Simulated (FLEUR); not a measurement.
## Magnetic state of SrCo2P2 from several starts

Symmetry: I4/mmm, No. 139, tetragonal system. Conventional cell: a = 3.794 Å, b = 3.794 Å, c = 11.610 Å, α = 90.00°, β = 90.00°, γ = 90.00°. Sr has 8 P at 3.18 Å and 8 Co at 3.47 Å nearest. Nearest to Co lie 4 P at 2.24 Å and 4 Co at 2.68 Å and 4 Sr at 3.47 Å. Nearest to P lie 4 Co at 2.24 Å and 4 Sr at 3.18 Å. Farther neighbours are not listed.

```xyz
5
Lattice="-1.8970 1.8970 5.8050 1.8970 -1.8970 5.8050 1.8970 1.8970 -5.8050" Properties=species:S:1:pos:R:3 pbc="T T T"
Sr    0.0000    0.0000    0.0000
Co    0.0000    1.8970    2.9025
Co    1.8970    0.0000    2.9025
P     0.0000    0.0000    4.0925
P     0.0000    0.0000    7.5175
```

| Quantity | Value |
| --- | --- |
| method | PBE; all-electron FLAPW, Dirac cores, scalar-relativistic bands |
| program | FLEUR MaX-R8.1 |
| settings of one run | kmax 4.4 1/bohr, gmax 13.2 1/bohr, muffin tin radii Sr: 2.8, Co: 2.5, P: 1.63 bohr, lmax Sr: [10, 8], Co: [10, 8], P: [6, 4], hist occupations, smearing width 0.03 eV, mixer Anderson, mixing 0.05, max iterations 90, stop 2.00e-5 me/bohr³, collinear spin, 10×10×10 k-mesh, mesh matched on, starting moments 0 2 2 0 0 μB |
| cost | 3 runs, 18 min in all on 4 MPI ranks of AMD EPYC 9R45, shared host (the runs of this entry) |
| notes | The run is spin-polarised, with a total moment of 0.68 μB a cell. This is the lowest of 3 finished starts, no proof of the ground state. |
| lowest state found | ferromagnetic (initial ferro ++) |
| largest site spin moment | 0.348 μB |
| next finished state | non-magnetic, 12.7 meV a seeded atom higher |
| energy gained by spin polarisation | 12.7 meV a seeded atom |

The lowest state found is ferromagnetic, reached from the start ferro ++, with moments up to 0.348 μB. Spin polarisation gains little, as in a weak itinerant magnet.

[Logs and program files are shortened in this print: banners, set-up blocks, solver, clock and traceback lines can be left out without a mark of their own.]

[Logs are printed without paths, hosts, clocks, repeated set-up lines and the standing remarks that a program may print on its own settings, such as how far it seeks lower states.]

[Hosts, paths, dates, database ids (printed as entryN), source tags and the programs' standing remarks are cut or masked in the printed files.]

[Where a cell is said to come from a database of computed structures, the database is the Materials Project.]
